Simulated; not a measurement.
# Li2Se (Fm-3m): converging a phonon calculation, part 3 of 3

Aim: how dense must the meshes and how high the cutoff be for the phonons of Li2Se (Fm-3m)?

DFT LDA, scalar-relativistic, plane waves, PAW.

So far, highest frequency on the path or at a solved wavevector (cm⁻¹): step 3 (the dispersion) 475; step 4 (q mesh 2×2×2) 475; step 5 (k-mesh 9×9×9, q mesh 3×3×3) 473; step 9 (q mesh 2×2×2) 475. The relaxed cell has a = 5.849 Å (conventional setting).

### Step 12. Another cutoff, cutoff 170 eV, q mesh 2×2×2

The cutoff is set to 170 eV on a small fixed q mesh.

Input file input.yaml:

```yaml
crystal:
  lattice:
    - [0.0, 2.9244602819, 2.9244602819]
    - [2.9244602819, 0.0, 2.9244602819]
    - [2.9244602819, 2.9244602819, 0.0]
  atoms:
    - { symbol: Li, position: [0.25, 0.25, 0.25] }
    - { symbol: Li, position: [0.75, 0.75, 0.75] }
    - { symbol: Se, position: [0.0, 0.0, 0.0] }
kpoints:
  mp_grid: { grid: [8, 8, 8] }
hamiltonian:
  xc: lda
scf:
  occupations: { method: fixed }
output:
  eigenvalues: true
phonons:
  method: dfpt
  qmesh: [2, 2, 2]
  temperatures: { t_max: 1000, t_step: 50 }
  qpath:
    path:
      - [[0.0, 0.0, 0.0], [0.5, 0.0, 0.5], [0.625, 0.25, 0.625]]
      - [[0.375, 0.375, 0.75], [0.0, 0.0, 0.0], [0.5, 0.5, 0.5], [0.5, 0.25, 0.75], [0.5, 0.0, 0.5]]
    npoints: 10
basis:
  ecutwfc: 170
```

Command:

```console
dft run input.yaml --threads 4 --pin off --max-ram 7168MiB --backend cpu --events-out ev --progress --plain --runs-dir out
```

Numbers of over 12 decimals in the logs are rounded to 6 here.

Output:

```text
Warning: basis.ecutwfc = 170 eV is below the records' recommended 420 eV, and the density's cutoff is lower with it unless basis.ecutrho_ratio is high enough to keep the records' density cutoff: compare with a run at a higher cutoff
[...]
Crystal: 3 atoms, lattice volume = 50.023 Å³
Basis set: ecut = 170 eV, 259 PW (Γ), exchange–correlation on 36×36×36 points (8 copies of the dense FFT grid, shifted against one another)
Bands: 15, of which v1, the nominal top of the filled ones, is band 11 counted from 1 (10 counted from 0)
Symmetry: 48 space group operations
k-points: 29 of 512
[...]
SCF iter   1: F=—  HF=-5783.362476 eV  |F-HF|=—  |Δ(HF+E_count)|=         —  Δρ=2.05e-2  dr2=7.37e-2  ethr=1.77e-3  ⟨swp⟩=3.1  Hψ=1633  notcnv=0  defer=50
[...]
SCF iter   9: F=-5781.457930 eV  HF=-5781.457930 eV  |F-HF|=9.09e-13  |Δ(HF+E_count)|=  8.28e-11  Δρ=8.94e-8  dr2=2.89e-12  ethr=1.00e-12  ⟨swp⟩=4.0  Hψ=1941  notcnv=0
SCF 1 converged in 9 iterations: F = -5781.457930 eV  dr2 = 2.89e-12
[...]
k-points: 59 of 512 (irreducible under 8 space group operations, time reversal used)
[...]
SCF iter   2: F=-5781.457930 eV  HF=-5781.457930 eV  |F-HF|=1.82e-12  |Δ(HF+E_count)|=  1.26e-10  Δρ=3.15e-8  dr2=1.03e-12  ethr=1.00e-12  ⟨swp⟩=4.8  Hψ=2685  notcnv=0
SCF 2 converged in 2 iterations: F = -5781.457930 eV  dr2 = 1.03e-12
[...]
SCF converged after 9 iterations
Free energy (F): -5781.457930 eV
[...]
Internal energy: -5781.457930 eV  (E = F + TS)
E sigma→0 (E₀):  -5781.457930 eV
Fermi energy:    3.654779 eV
[...]
--- Band table (eV; the first three rows and the last of 29) ---
  k-point 0: bands = [... 7 lower, -8.1066, 3.6548, 3.6548, 3.6548, 7.2440, 9.3947, 9.3947, 9.3947]
  k-point 1: bands = [... 7 lower, -8.0648, 2.9523, 3.5516, 3.5516, 7.7349, 9.6417, 9.6417, 9.8233]
  k-point 2: bands = [... 7 lower, -7.9396, 1.7989, 3.3380, 3.3380, 8.4480, 9.9815, 9.9815, 10.8310]
  k-point 28: bands = [... 7 lower, -7.6049, 1.6601, 1.6601, 1.7090, 8.8933, 10.1775, 12.3290, 12.3290]
[...]
ASR residual: 9.415e-5 → 0.000e0 eV/Å²; symmetrization residual: 8.556e-7 eV/Å²
  ASR residual per site (eV/Å²): 2.05e-6 2.05e-6 9.42e-5
  Γ frequencies (cm⁻¹): 0.00 0.00 0.00 326.76 326.76 326.76 381.47 381.47 381.47
  Unit cell's response to a homogeneous field, on a k mesh of 8×8×8: 1 representative field direction (Σ response iterations 6)
  ε∞ (high-frequency dielectric tensor):
        4.264887    -0.000000     0.000000
        0.000000     4.264887    -0.000000
        0.000000     0.000000     4.264887
  ε⁰ (static dielectric tensor): not given — the deck does not say what the cell's rigid motions are, and on a molecule in a box or a wire the rigid rotations would enter the sum over the modes at Γ. For a crystal or a slab, whose only rigid motions are the translations, set phonons.rigid_motions: translations.
  Born effective charges Z* (e; rows j = field, columns β = displacement):
    site 0:
         0.91775    0.00000    0.00000
        -0.00000    0.91775    0.00000
         0.00000   -0.00000    0.91775
    site 1:
         0.91775    0.00000    0.00000
        -0.00000    0.91775    0.00000
         0.00000   -0.00000    0.91775
    site 2:
        -1.83550   -0.00000    0.00000
         0.00000   -1.83550   -0.00000
         0.00000    0.00000   -1.83550
  Z* charge neutrality: 1.127e-5 e pre-enforcement
[...]
optical modes at Γ without the LO–TO term, one row a degenerate level:
      ω (cm⁻¹)  modes    IR ((D/Å)²/amu)
        326.76      3            19.7525
        381.47      3             0.0000
  optical modes at Γ + LO–TO along q̂ = [1.0000, 0.0000, 0.0000]:
      ω (cm⁻¹)  modes    IR ((D/Å)²/amu)
        326.76      2            13.1683
        381.47      3             0.0000
        415.45      1             6.5842
  optical modes at Γ + LO–TO along q̂ = [0.0000, 1.0000, 0.0000]:
      ω (cm⁻¹)  modes    IR ((D/Å)²/amu)
        326.76      2            13.1683
        381.47      3             0.0000
        415.45      1             6.5842
  optical modes at Γ + LO–TO along q̂ = [0.0000, 0.0000, 1.0000]:
      ω (cm⁻¹)  modes    IR ((D/Å)²/amu)
        326.76      2            13.1683
        381.47      3             0.0000
        415.45      1             6.5842
--- Phonons (arbitrary-q DFPT): 3 irreducible q on the 2×2×2 mesh ---
[...]
interpolated dispersion: 63 rows × 9 modes
[...]
```

Wall time 7.9 s (4 threads of Arm Neoverse V2, shared host); peak memory 0.43 GiB.

The run finished; it serves as a test, and its numbers are not taken as the result.

### Step 13. Another cutoff, cutoff 230 eV, q mesh 2×2×2

The cutoff is set to 230 eV on a small fixed q mesh.

input.yaml: that of step 12 with these lines changed.

```diff
@@ -27,2 +27,2 @@
 basis:
-  ecutwfc: 170
+  ecutwfc: 230
```

Output:

```text
[...]
Crystal: 3 atoms, lattice volume = 50.023 Å³
Basis set: ecut = 230 eV, 411 PW (Γ), exchange–correlation on 48×48×48 points (8 copies of the dense FFT grid, shifted against one another)
Bands: 15, of which v1, the nominal top of the filled ones, is band 11 counted from 1 (10 counted from 0)
Symmetry: 48 space group operations
k-points: 29 of 512
[...]
SCF iter   1: F=—  HF=-5789.634066 eV  |F-HF|=—  |Δ(HF+E_count)|=         —  Δρ=5.73e-3  dr2=4.74e-3  ethr=1.77e-3  ⟨swp⟩=3.2  Hψ=1642  notcnv=0  defer=47
[...]
SCF iter   7: F=-5789.468823 eV  HF=-5789.468823 eV  |F-HF|=8.19e-12  |Δ(HF+E_count)|=  4.55e-11  Δρ=1.90e-7  dr2=9.56e-12  ethr=1.00e-12  ⟨swp⟩=3.3  Hψ=1863  notcnv=0
SCF 1 converged in 7 iterations: F = -5789.468823 eV  dr2 = 9.56e-12
[...]
k-points: 59 of 512 (irreducible under 8 space group operations, time reversal used)
[...]
SCF iter   1: F=—  HF=-5789.468823 eV  |F-HF|=—  |Δ(HF+E_count)|=         —  Δρ=1.80e-7  dr2=6.20e-12  ethr=7.86e-9  ⟨swp⟩=3.0  Hψ=5989  notcnv=0  defer=100
eigensolver tolerance schedule: the retry pair's looser diagonalisation over-reported the residual by 279050.46 of it (diagonalisation noise at 2.42 of the residual, at the tolerance the schedule requests for it); recorded, not acted on — ethr = c·dr2/N_el stays at c = 1.0e-1
[...]
SCF iter   2: F=-5789.468823 eV  HF=-5789.468823 eV  |F-HF|=5.46e-12  |Δ(HF+E_count)|=  5.48e-10  Δρ=9.31e-8  dr2=2.81e-12  ethr=1.00e-12  ⟨swp⟩=4.9  Hψ=2824  notcnv=0
SCF 2 converged in 2 iterations: F = -5789.468823 eV  dr2 = 2.81e-12
[...]
SCF converged after 7 iterations
Free energy (F): -5789.468823 eV
[...]
Internal energy: -5789.468823 eV  (E = F + TS)
E sigma→0 (E₀):  -5789.468823 eV
Fermi energy:    3.793850 eV
[...]
--- Band table (eV; the first three rows and the last of 29) ---
  k-point 0: bands = [... 7 lower, -7.8858, 3.7938, 3.7938, 3.7938, 7.3175, 9.3867, 9.3867, 9.3867]
  k-point 1: bands = [... 7 lower, -7.8303, 3.0735, 3.6879, 3.6879, 7.8277, 9.6465, 9.6465, 9.8440]
  k-point 2: bands = [... 7 lower, -7.6954, 1.8603, 3.4623, 3.4623, 8.4741, 9.9761, 9.9761, 10.8645]
  k-point 28: bands = [... 7 lower, -7.3483, 1.7171, 1.7171, 1.7918, 8.9596, 10.2469, 12.1651, 12.1651]
[...]
ASR residual: 2.009e-4 → 0.000e0 eV/Å²; symmetrization residual: 4.695e-7 eV/Å²
  ASR residual per site (eV/Å²): 2.11e-5 2.11e-5 2.01e-4
  Γ frequencies (cm⁻¹): 0.00 0.00 0.00 301.91 301.91 301.91 363.91 363.91 363.91
[...]
ε∞ (high-frequency dielectric tensor):
        4.406014    -0.000000    -0.000000
        0.000000     4.406014    -0.000000
        0.000000     0.000000     4.406014
[...]
Born effective charges Z* (e; rows j = field, columns β = displacement):
    site 0:
         0.92157    0.00000   -0.00000
        -0.00000    0.92157    0.00000
         0.00000    0.00000    0.92157
    site 1:
         0.92157    0.00000   -0.00000
        -0.00000    0.92157    0.00000
         0.00000    0.00000    0.92157
    site 2:
        -1.84314   -0.00000    0.00000
         0.00000   -1.84314   -0.00000
         0.00000   -0.00000   -1.84314
  Z* charge neutrality: 3.438e-5 e pre-enforcement
[...]
optical modes at Γ without the LO–TO term, one row a degenerate level:
      ω (cm⁻¹)  modes    IR ((D/Å)²/amu)
        301.91      3            19.9173
        363.91      3             0.0000
  optical modes at Γ + LO–TO along q̂ = [1.0000, 0.0000, 0.0000]:
      ω (cm⁻¹)  modes    IR ((D/Å)²/amu)
        301.91      2            13.2782
        363.91      3             0.0000
        394.21      1             6.6391
  optical modes at Γ + LO–TO along q̂ = [0.0000, 1.0000, 0.0000]:
      ω (cm⁻¹)  modes    IR ((D/Å)²/amu)
        301.91      2            13.2782
        363.91      3             0.0000
        394.21      1             6.6391
  optical modes at Γ + LO–TO along q̂ = [0.0000, 0.0000, 1.0000]:
      ω (cm⁻¹)  modes    IR ((D/Å)²/amu)
        301.91      2            13.2782
        363.91      3             0.0000
        394.21      1             6.6391
--- Phonons (arbitrary-q DFPT): 3 irreducible q on the 2×2×2 mesh ---
[...]
interpolated dispersion: 63 rows × 9 modes
[...]
```

Elapsed: 11 s, on 4 threads; peak memory 0.45 GiB; 36 s of CPU time.

The run finished; it serves as a test, and its numbers are not taken as the result.

### Step 14. Another cutoff, cutoff 290 eV, q mesh 2×2×2

The cutoff is set to 290 eV on a small fixed q mesh.

input.yaml: that of step 13 with these lines changed.

```diff
@@ -27,2 +27,2 @@
 basis:
-  ecutwfc: 230
+  ecutwfc: 290
```

Output:

```text
[...]
Crystal: 3 atoms, lattice volume = 50.023 Å³
Basis set: ecut = 290 eV, 537 PW (Γ), exchange–correlation on 48×48×48 points (8 copies of the dense FFT grid, shifted against one another)
Bands: 15, of which v1, the nominal top of the filled ones, is band 11 counted from 1 (10 counted from 0)
Symmetry: 48 space group operations
k-points: 29 of 512
[...]
SCF iter   1: F=—  HF=-5790.432199 eV  |F-HF|=—  |Δ(HF+E_count)|=         —  Δρ=5.56e-3  dr2=5.69e-3  ethr=1.77e-3  ⟨swp⟩=3.3  Hψ=1745  notcnv=0  defer=37
[...]
SCF iter   7: F=-5790.416690 eV  HF=-5790.416690 eV  |F-HF|=6.37e-12  |Δ(HF+E_count)|=  5.82e-11  Δρ=1.53e-7  dr2=6.00e-12  ethr=1.00e-12  ⟨swp⟩=3.4  Hψ=2019  notcnv=0
SCF 1 converged in 7 iterations: F = -5790.416690 eV  dr2 = 6.00e-12
[...]
k-points: 59 of 512 (irreducible under 8 space group operations, time reversal used)
[...]
SCF iter   3: F=-5790.416690 eV  HF=-5790.416690 eV  |F-HF|=9.09e-13  |Δ(HF+E_count)|=  1.09e-11  Δρ=2.68e-7  dr2=1.59e-11  ethr=1.00e-12  ⟨swp⟩=1.0  Hψ=2006  notcnv=0
SCF 2 converged in 3 iterations: F = -5790.416690 eV  dr2 = 1.59e-11
[...]
SCF converged after 7 iterations
Free energy (F): -5790.416690 eV
[...]
Internal energy: -5790.416690 eV  (E = F + TS)
E sigma→0 (E₀):  -5790.416690 eV
Fermi energy:    3.830894 eV
[...]
--- Band table (eV; the first three rows and the last of 29) ---
  k-point 0: bands = [... 7 lower, -7.8390, 3.8309, 3.8309, 3.8309, 7.3655, 9.3616, 9.3616, 9.3616]
  k-point 1: bands = [... 7 lower, -7.7847, 3.1038, 3.7235, 3.7235, 7.8625, 9.6097, 9.6097, 9.8071]
  k-point 2: bands = [... 7 lower, -7.6456, 1.8854, 3.4964, 3.4964, 8.4963, 9.9406, 9.9406, 10.8547]
  k-point 28: bands = [... 7 lower, -7.2933, 1.7404, 1.7404, 1.8160, 8.9715, 10.2554, 12.1151, 12.1151]
[...]
ASR residual: 1.333e-4 → 0.000e0 eV/Å²; symmetrization residual: 3.593e-7 eV/Å²
  ASR residual per site (eV/Å²): 2.97e-5 2.97e-5 1.33e-4
  Γ frequencies (cm⁻¹): 0.00 0.00 0.00 301.93 301.93 301.93 363.95 363.95 363.95
[...]
ε∞ (high-frequency dielectric tensor):
        4.441255    -0.000000    -0.000000
        0.000000     4.441255    -0.000000
        0.000000     0.000000     4.441255
[...]
Born effective charges Z* (e; rows j = field, columns β = displacement):
    site 0:
         0.92042    0.00000    0.00000
        -0.00000    0.92042    0.00000
         0.00000    0.00000    0.92042
    site 1:
         0.92042    0.00000    0.00000
        -0.00000    0.92042    0.00000
         0.00000    0.00000    0.92042
    site 2:
        -1.84084   -0.00000    0.00000
         0.00000   -1.84084   -0.00000
         0.00000   -0.00000   -1.84084
  Z* charge neutrality: 4.646e-5 e pre-enforcement
[...]
optical modes at Γ without the LO–TO term, one row a degenerate level:
      ω (cm⁻¹)  modes    IR ((D/Å)²/amu)
        301.93      3            19.8675
        363.95      3             0.0000
  optical modes at Γ + LO–TO along q̂ = [1.0000, 0.0000, 0.0000]:
      ω (cm⁻¹)  modes    IR ((D/Å)²/amu)
        301.93      2            13.2450
        363.95      3             0.0000
        393.37      1             6.6225
  optical modes at Γ + LO–TO along q̂ = [0.0000, 1.0000, 0.0000]:
      ω (cm⁻¹)  modes    IR ((D/Å)²/amu)
        301.93      2            13.2450
        363.95      3             0.0000
        393.37      1             6.6225
  optical modes at Γ + LO–TO along q̂ = [0.0000, 0.0000, 1.0000]:
      ω (cm⁻¹)  modes    IR ((D/Å)²/amu)
        301.93      2            13.2450
        363.95      3             0.0000
        393.37      1             6.6225
--- Phonons (arbitrary-q DFPT): 3 irreducible q on the 2×2×2 mesh ---
[...]
interpolated dispersion: 63 rows × 9 modes
[...]
```

It took 11 s on 4 threads; peak memory 0.49 GiB; 37 s of CPU time.

The run finished; it serves as a test, and its numbers are not taken as the result.

### Step 15. Another cutoff, cutoff 360 eV, q mesh 2×2×2

The cutoff is set to 360 eV on a small fixed q mesh.

input.yaml: that of step 14 with these lines changed.

```diff
@@ -27,2 +27,2 @@
 basis:
-  ecutwfc: 290
+  ecutwfc: 360
```

Output:

```text
[...]
Crystal: 3 atoms, lattice volume = 50.023 Å³
Basis set: ecut = 360 eV, 749 PW (Γ), exchange–correlation on 54×54×54 points (8 copies of the dense FFT grid, shifted against one another)
Bands: 15, of which v1, the nominal top of the filled ones, is band 11 counted from 1 (10 counted from 0)
Symmetry: 48 space group operations
k-points: 29 of 512
[...]
ω (cm⁻¹)  modes    IR ((D/Å)²/amu)
[...]
393.61      1             6.6288
  optical modes at Γ + LO–TO along q̂ = [0.0000, 0.0000, 1.0000]:
      ω (cm⁻¹)  modes    IR ((D/Å)²/amu)
        302.28      2            13.2577
        364.43      3             0.0000
        393.61      1             6.6288
--- Phonons (arbitrary-q DFPT): 3 irreducible q on the 2×2×2 mesh ---
[...]
interpolated dispersion: 63 rows × 9 modes
[...]
[key lines of the parts left out:]
SCF converged after 8 iterations
Free energy (F): -5790.464310 eV
Fermi energy:    3.835106 eV
```

Run time: 14 s. Hardware: 4 threads; peak memory 0.55 GiB.

Frequencies (cm⁻¹) solved at each irreducible wavevector; negative means imaginary. Frequencies by wavevector, by row:

```csv
q in reciprocal lattice units,star,mode 1,mode 2,mode 3,mode 4,mode 5,mode 6,mode 7,mode 8,mode 9
0 0 0,1,0,0,0,302.3,302.3,302.3,364.4,364.4,364.4
0 0 -0.5,4,85.3,85.3,155.4,327.3,330.4,330.4,331.2,331.2,403.8
0 -0.5 -0.5,3,117.7,117.7,153.8,261.1,265.9,265.9,369.8,369.8,474.7
```

The highest optical mode at the zone centre (no LO-TO term) is 364.4 cm⁻¹, +0.1 cm⁻¹ against the base run.

### Step 16. Another cutoff, cutoff 550 eV, q mesh 2×2×2

The cutoff is set to 550 eV on a small fixed q mesh.

input.yaml: that of step 15 with these lines changed.

```diff
@@ -27,2 +27,2 @@
 basis:
-  ecutwfc: 360
+  ecutwfc: 550
```

Output:

```text
[...]
Crystal: 3 atoms, lattice volume = 50.023 Å³
Basis set: ecut = 550 eV, 1459 PW (Γ), exchange–correlation on 64×64×64 points (8 copies of the dense FFT grid, shifted against one another)
Bands: 15, of which v1, the nominal top of the filled ones, is band 11 counted from 1 (10 counted from 0)
Symmetry: 48 space group operations
k-points: 29 of 512
[...]
ω (cm⁻¹)  modes    IR ((D/Å)²/amu)
[...]
393.51      1             6.6291
  optical modes at Γ + LO–TO along q̂ = [0.0000, 0.0000, 1.0000]:
      ω (cm⁻¹)  modes    IR ((D/Å)²/amu)
        302.16      2            13.2582
        364.33      3             0.0000
        393.51      1             6.6291
--- Phonons (arbitrary-q DFPT): 3 irreducible q on the 2×2×2 mesh ---
[...]
interpolated dispersion: 63 rows × 9 modes
[...]
[key lines of the parts left out:]
SCF converged after 8 iterations
Free energy (F): -5790.466357 eV
Fermi energy:    3.834916 eV
```

The job ended after 24 s (4 threads; peak memory 0.67 GiB).

Frequencies (cm⁻¹) solved at each irreducible wavevector; negative means imaginary. Frequencies by wavevector, by row:

```csv
q in reciprocal lattice units,star,mode 1,mode 2,mode 3,mode 4,mode 5,mode 6,mode 7,mode 8,mode 9
0 0 0,1,0,0,0,302.2,302.2,302.2,364.3,364.3,364.3
0 0 -0.5,4,85.2,85.2,155.4,327.2,330.2,330.2,331.1,331.1,403.7
0 -0.5 -0.5,3,117.7,117.7,153.7,260.9,265.8,265.8,369.7,369.7,474.6
```

The highest optical mode at the zone centre (no LO-TO term) is 364.3 cm⁻¹, -0.1 cm⁻¹ against the base run.

### Step 17. Outcome

```
mean frequency, q mesh 2×2×2                                             : 264 cm⁻¹
mean frequency, q mesh 3×3×3                                             : 263 cm⁻¹
highest optical mode at the zone centre (no LO-TO term), k-mesh 2×2×2    : 364 cm⁻¹
highest optical mode at the zone centre (no LO-TO term), k-mesh 4×4×4    : 365 cm⁻¹
highest optical mode at the zone centre (no LO-TO term), k-mesh 6×6×6    : 364 cm⁻¹
highest optical mode at the zone centre (no LO-TO term), k-mesh 8×8×8    : 364 cm⁻¹
highest optical mode at the zone centre (no LO-TO term), k-mesh 12×12×12 : 364 cm⁻¹
highest optical mode at the zone centre (no LO-TO term), cutoff 170 eV   : 381 cm⁻¹
highest optical mode at the zone centre (no LO-TO term), cutoff 230 eV   : 364 cm⁻¹
highest optical mode at the zone centre (no LO-TO term), cutoff 290 eV   : 364 cm⁻¹
highest optical mode at the zone centre (no LO-TO term), cutoff 360 eV   : 364 cm⁻¹
highest optical mode at the zone centre (no LO-TO term), cutoff 550 eV   : 364 cm⁻¹
```

Over the whole q mesh series, coarse runs included, the mean frequency runs from 262.9 to 263.8 cm⁻¹; from 2×2×2 on it stays within 0.8 cm⁻¹ of the finest run (4×4×4), against a tolerance of 2.6. The k mesh changes along this series too, so part of the change is its. Over the whole k mesh series, coarse runs included, the lowest mode on the q mesh (acoustic modes at Γ apart) runs from 45.0 to 85.2 cm⁻¹; from 4×4×4 on all solved modes stay within 1.8 cm⁻¹ of the finest run (12×12×12), against a tolerance of 4.7. Over the whole cutoff series, coarse runs included, the lowest mode on the q mesh (acoustic modes at Γ apart) runs from 85.2 to 94.3 cm⁻¹; from 230 eV on all solved modes stay within 3.7 cm⁻¹ of the finest run (550 eV), against a tolerance of 4.7. All runs share the cell relaxed at the base settings, which is not exactly at rest under another k mesh or cutoff. The program warns that the interpolation holds no quadrupole term, so branches close to Γ can be off in this crystal. These are harmonic frequencies at zero temperature: anharmonic shifts, linewidths and thermal expansion are left out.

[Logs are printed without paths, hosts, clocks, repeated set-up lines and the standing remarks that a program may print on its own settings, such as how far it seeks lower states.]

[Hosts, paths, dates, database ids (printed as entryN), source tags and the programs' standing remarks are cut or masked in the printed files.]
